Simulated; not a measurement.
# The (100) face of fcc Cu (10-atom slab): surface electronic structure, part 3 of 3

How far below the vacuum do the levels of the (100) face of fcc Cu (10-atom slab) lie, and where along the normal do they sit?

What experiments report for this system:
- Work function, clean Cu(100) surface: 4.65 eV (UPS (He I) secondary electron cut-off, normal emission; single crystal cleaned by Ar+ bombardment and annealing in UHV). “Self-assembly of the chiral donor-acceptor molecule DCzDCN on Cu(100)”, 2023, arxiv:2310.19534.
- Work function, bare Cu(100) surface: 4.73 eV (clean single crystal surface, literature value; cited literature value, quoted in passing; measurement method and temperature not given). Quoted in “Contrasting Mechanisms for Photodissociation of Methyl Halides Adsorbed on Thin Films of C6H6 and C6F6”, 2021, arxiv:2101.10381.

DFT, PBEsol, plane-wave PAW, scalar-relativistic; PAW set soft_1.

So far, work function, upper face (eV): step 2 (relaxing the atoms) 4.61.

**3. Bands by layer (continued)**

Shapes are the site's partial DOS without matrix elements, which overweights lines from ligand s bands. Table of intensity, Cu L-alpha by emission energy less the core level's binding energy, zero at the Fermi level; read off at these points:

```csv
emission energy less the core level's binding energy (eV),"intensity, Cu L-alpha (% of the unpolarised maximum)"
-11.00,0.640
-10.50,0.734
-10.00,0.852
-9.50,1.00
-9.00,1.21
-8.50,1.49
-8.00,1.89
-7.50,2.49
-7.00,3.44
-6.50,5.05
-6.00,8.04
-5.50,14.2
-5.00,26.1
-4.50,43.4
-4.00,59.8
-3.50,75.2
-3.00,89.9
-2.50,96.7
-2.08,100.0
-2.00,99.6
-1.50,77.1
-1.00,35.3
-0.50,16.4
0.00,9.02
0.50,5.11
1.00,3.39
```

Sums over each group's atoms; left-over states aren't shared out by site. Site centres, by row:

| group | element | shell | occupied states | centre of occupied part (eV) | centre up to the window's top (eV) |
| --- | --- | --- | --- | --- | --- |
| layer 1 | Cu | 4s | 1.047 | -3.717 | -1.185 |
| layer 1 | Cu | 3d | 9.821 | -2.448 | -2.388 |
| layer 2 | Cu | 4s | 1.016 | -5.039 | -2.458 |
| layer 2 | Cu | 3d | 9.788 | -2.971 | -2.897 |
| layer 3 | Cu | 4s | 1.025 | -4.929 | -2.57 |
| layer 3 | Cu | 3d | 9.785 | -2.924 | -2.849 |
| middle | Cu | 4s | 2.064 | -4.753 | -2.271 |
| middle | Cu | 3d | 19.57 | -2.831 | -2.755 |
| other layers | Cu | 4s | 5.153 | -4.662 | -2.179 |
| other layers | Cu | 3d | 48.96 | -2.823 | -2.751 |

Window up to 5.0 eV. Shell moments, by row:

| element | shell | occupied states an atom | centre of occupied part (eV) | rms width of occupied part (eV) | centre up to the window's top (eV) | rms width up to the window's top (eV) |
| --- | --- | --- | --- | --- | --- | --- |
| Cu | 4s | 1.03 | -4.648 | 2.542 | -2.152 | 4.086 |
| Cu | 4p* | 0.1758 | -2.62 | 1.763 | 1.785 | 2.691 |
| Cu | 3d | 9.793 | -2.812 | 1.07 | -2.74 | 1.213 |

Shapes are the site's partial DOS without matrix elements, which overweights lines from ligand s bands. Emission peaks, by row:

```csv
line,energy (eV),height (%)
Cu L-alpha,-2.1,100
```

Table of broadened DOS, unweighted empty DOS by E, zero at the Fermi level; read off at these points:

| E (eV) | broadened DOS, unweighted empty DOS (states/eV/cell) |
| --- | --- |
| -0.93 | 5.3e-4 |
| -0.62 | 0.0243 |
| -0.42 | 0.155 |
| -0.12 | 0.934 |
| -0.03 | 1.34 |
| 0.07 | 1.75 |
| 0.38 | 2.56 |
| 0.57 | 2.83 |
| 0.88 | 2.97 |
| 1.18 | 2.83 |
| 1.38 | 2.85 |
| 1.68 | 2.70 |
| 1.88 | 2.47 |
| 2.17 | 2.39 |
| 2.38 | 2.43 |
| 2.67 | 2.47 |
| 2.98 | 2.10 |
| 3.17 | 1.96 |
| 3.48 | 2.55 |
| 3.67 | 2.90 |
| 3.98 | 2.81 |
| 4.17 | 2.72 |
| 4.47 | 2.93 |

The spectra weight each projected shell by its atomic cross section (Dirac–Hartree–Slater) and angular factor, for linear light with the analyser at 10° from the polarisation. Broadening, on top of any smearing of the DOS itself: a Gaussian of 0.6 eV and a Lorentzian of 0.05 eV plus 0.05 times the binding energy (full widths), Fermi edge at 20 K. Each atom is damped by exp[−depth/(λ cos θ)], θ = 30° from the normal, λ from the universal curve. Curves are cut 10 eV under the photon energy, above any shell that the free atom's threshold puts out of reach, or at the lower edge of the window: 11.2 eV at 21.2 eV, 11.3 eV at 100 eV, 11.3 eV at 1486.7 eV and 11.3 eV at 9251.7 eV. A star in tables and legends marks shells that hold the states left over by the projection (1.5 % of the filled ones), a stand-in for orbitals that the files don't project on. Dipole terms alone, which is rough above 3 keV; no background, satellites or final-state effects.

How the area divides among the shells (%):

```
shell  21.2 eV  100 eV  1486.7 eV  9251.7 eV
Cu 4s      1.2     0.5        5.3       68.1
Cu 3d     98.3    99.5       94.5       31.5
```

Regions along c: top from 20.5 to 27.0 Å, middle from 12.6 to 17.7 Å.

States with weight above 0.08 nearest the zero at M of the zone, within the window kept, -8.0 to 2.3 eV (levels that the program groups as degenerate share a row):

```csv
E (eV),"weight, total","weight, top","weight, middle"
-1.79,2.00,0.49,0.62
-1.66,2.00,0.36,0.67
-1.57,2.00,0.67,0.20
-1.55,2.00,1.00,0.00
-1.50,2.00,0.32,0.68
-1.50,2.00,0.00,0.00
-1.47,2.00,0.00,0.38
-1.43,2.00,0.00,2.00
-1.11,2.00,1.00,0.00
1.55,2.00,0.22,0.81
```

States with weight above 0.08 nearest the zero at X of the zone, within the window kept, -8.0 to 2.3 eV (levels that the program groups as degenerate share a row):

```csv
E (eV),"weight, total","weight, top","weight, middle"
-1.87,2.00,0.27,0.44
-1.70,2.00,0.35,0.93
-1.69,2.00,0.34,0.57
-1.57,2.00,0.54,0.36
-1.50,2.00,0.78,0.10
-0.85,2.00,0.26,0.70
-0.54,2.00,0.26,0.56
-0.36,2.00,0.26,0.86
-0.31,2.00,0.33,0.46
-0.12,2.00,1.00,0.00
```

The largest force component on a free atom is 0.026 eV/Å, so the atoms are at rest for these settings too. The work function differs by 0.04 eV from that of the relaxation's coarser mesh, a measure of the mesh error. At the Fermi level the DOS is 3.62 states/eV a cell.

**4. Outcome**

```
work function                                                                 : 4.66 eV
Cu 3d centre of the filled part above −10 eV, from the plotted curve, middle  : -2.83 eV
Cu 3d centre of the filled part above −10 eV, from the plotted curve, layer 1 : -2.45 eV
Cu 3d centre of the filled part above −10 eV, from the plotted curve, layer 3 : -2.92 eV
```

What this shows: The Fermi level of the (100) face of fcc Cu (10-atom slab) lies 4.66 eV below the vacuum. Only the strongest levels a point were stored, too few to count surface states. At 21.2 eV the valence spectrum has its highest listed peak within 10.8 eV at 1.9 eV (Cu 3d). At 1486.7 eV the valence spectrum has its highest listed peak within 10.9 eV at 1.9 eV (Cu 3d). The shell named is the one with most of the intensity, cross sections included, not always the one with most states there. In the main run, from 1486.7 eV towards hard X-rays the Cu 4s share grows by 63 points, as its cross section falls more slowly with photon energy than those of the shells it gains on. Against experiment, the work function is 4.66 eV here and 4.65 eV measured (“Self-assembly of the chiral donor-acceptor molecule DCzDCN on Cu(100)”, 2023, arxiv:2310.19534), alike to 0.05 eV. Papers on this face give 4.65 to 4.73 eV, so a single measurement carries that much doubt. Small or evenly spaced maxima in the DOS and spectra can be ripples of the k-mesh or the slab's few quantum-well levels.

Measured cost of the runs behind these results (PBEsol, Cu, 10 atoms, cutoff 420 eV), all on 4 threads of AMD EPYC 7B13 (Zen 3), shared host:

| run | k-mesh | wall time |
| --- | --- | --- |
| relaxation of atoms | 12×12×1 | 35 s |
| SCF, states at listed k-points and DOS | 14×14×1 | 27 s |

[Logs are printed without paths, hosts, clocks, repeated set-up lines and the standing remarks that a program may print on its own settings, such as how far it seeks lower states.]

[Hosts, paths, dates, database ids (printed as entryN), source tags and the programs' standing remarks are cut or masked in the printed files.]

[Maps of the electrostatic potential energy from the program leave out the sawtooth potential of an applied field or a dipole correction, so their vacuum need not be flat; work functions include it.]
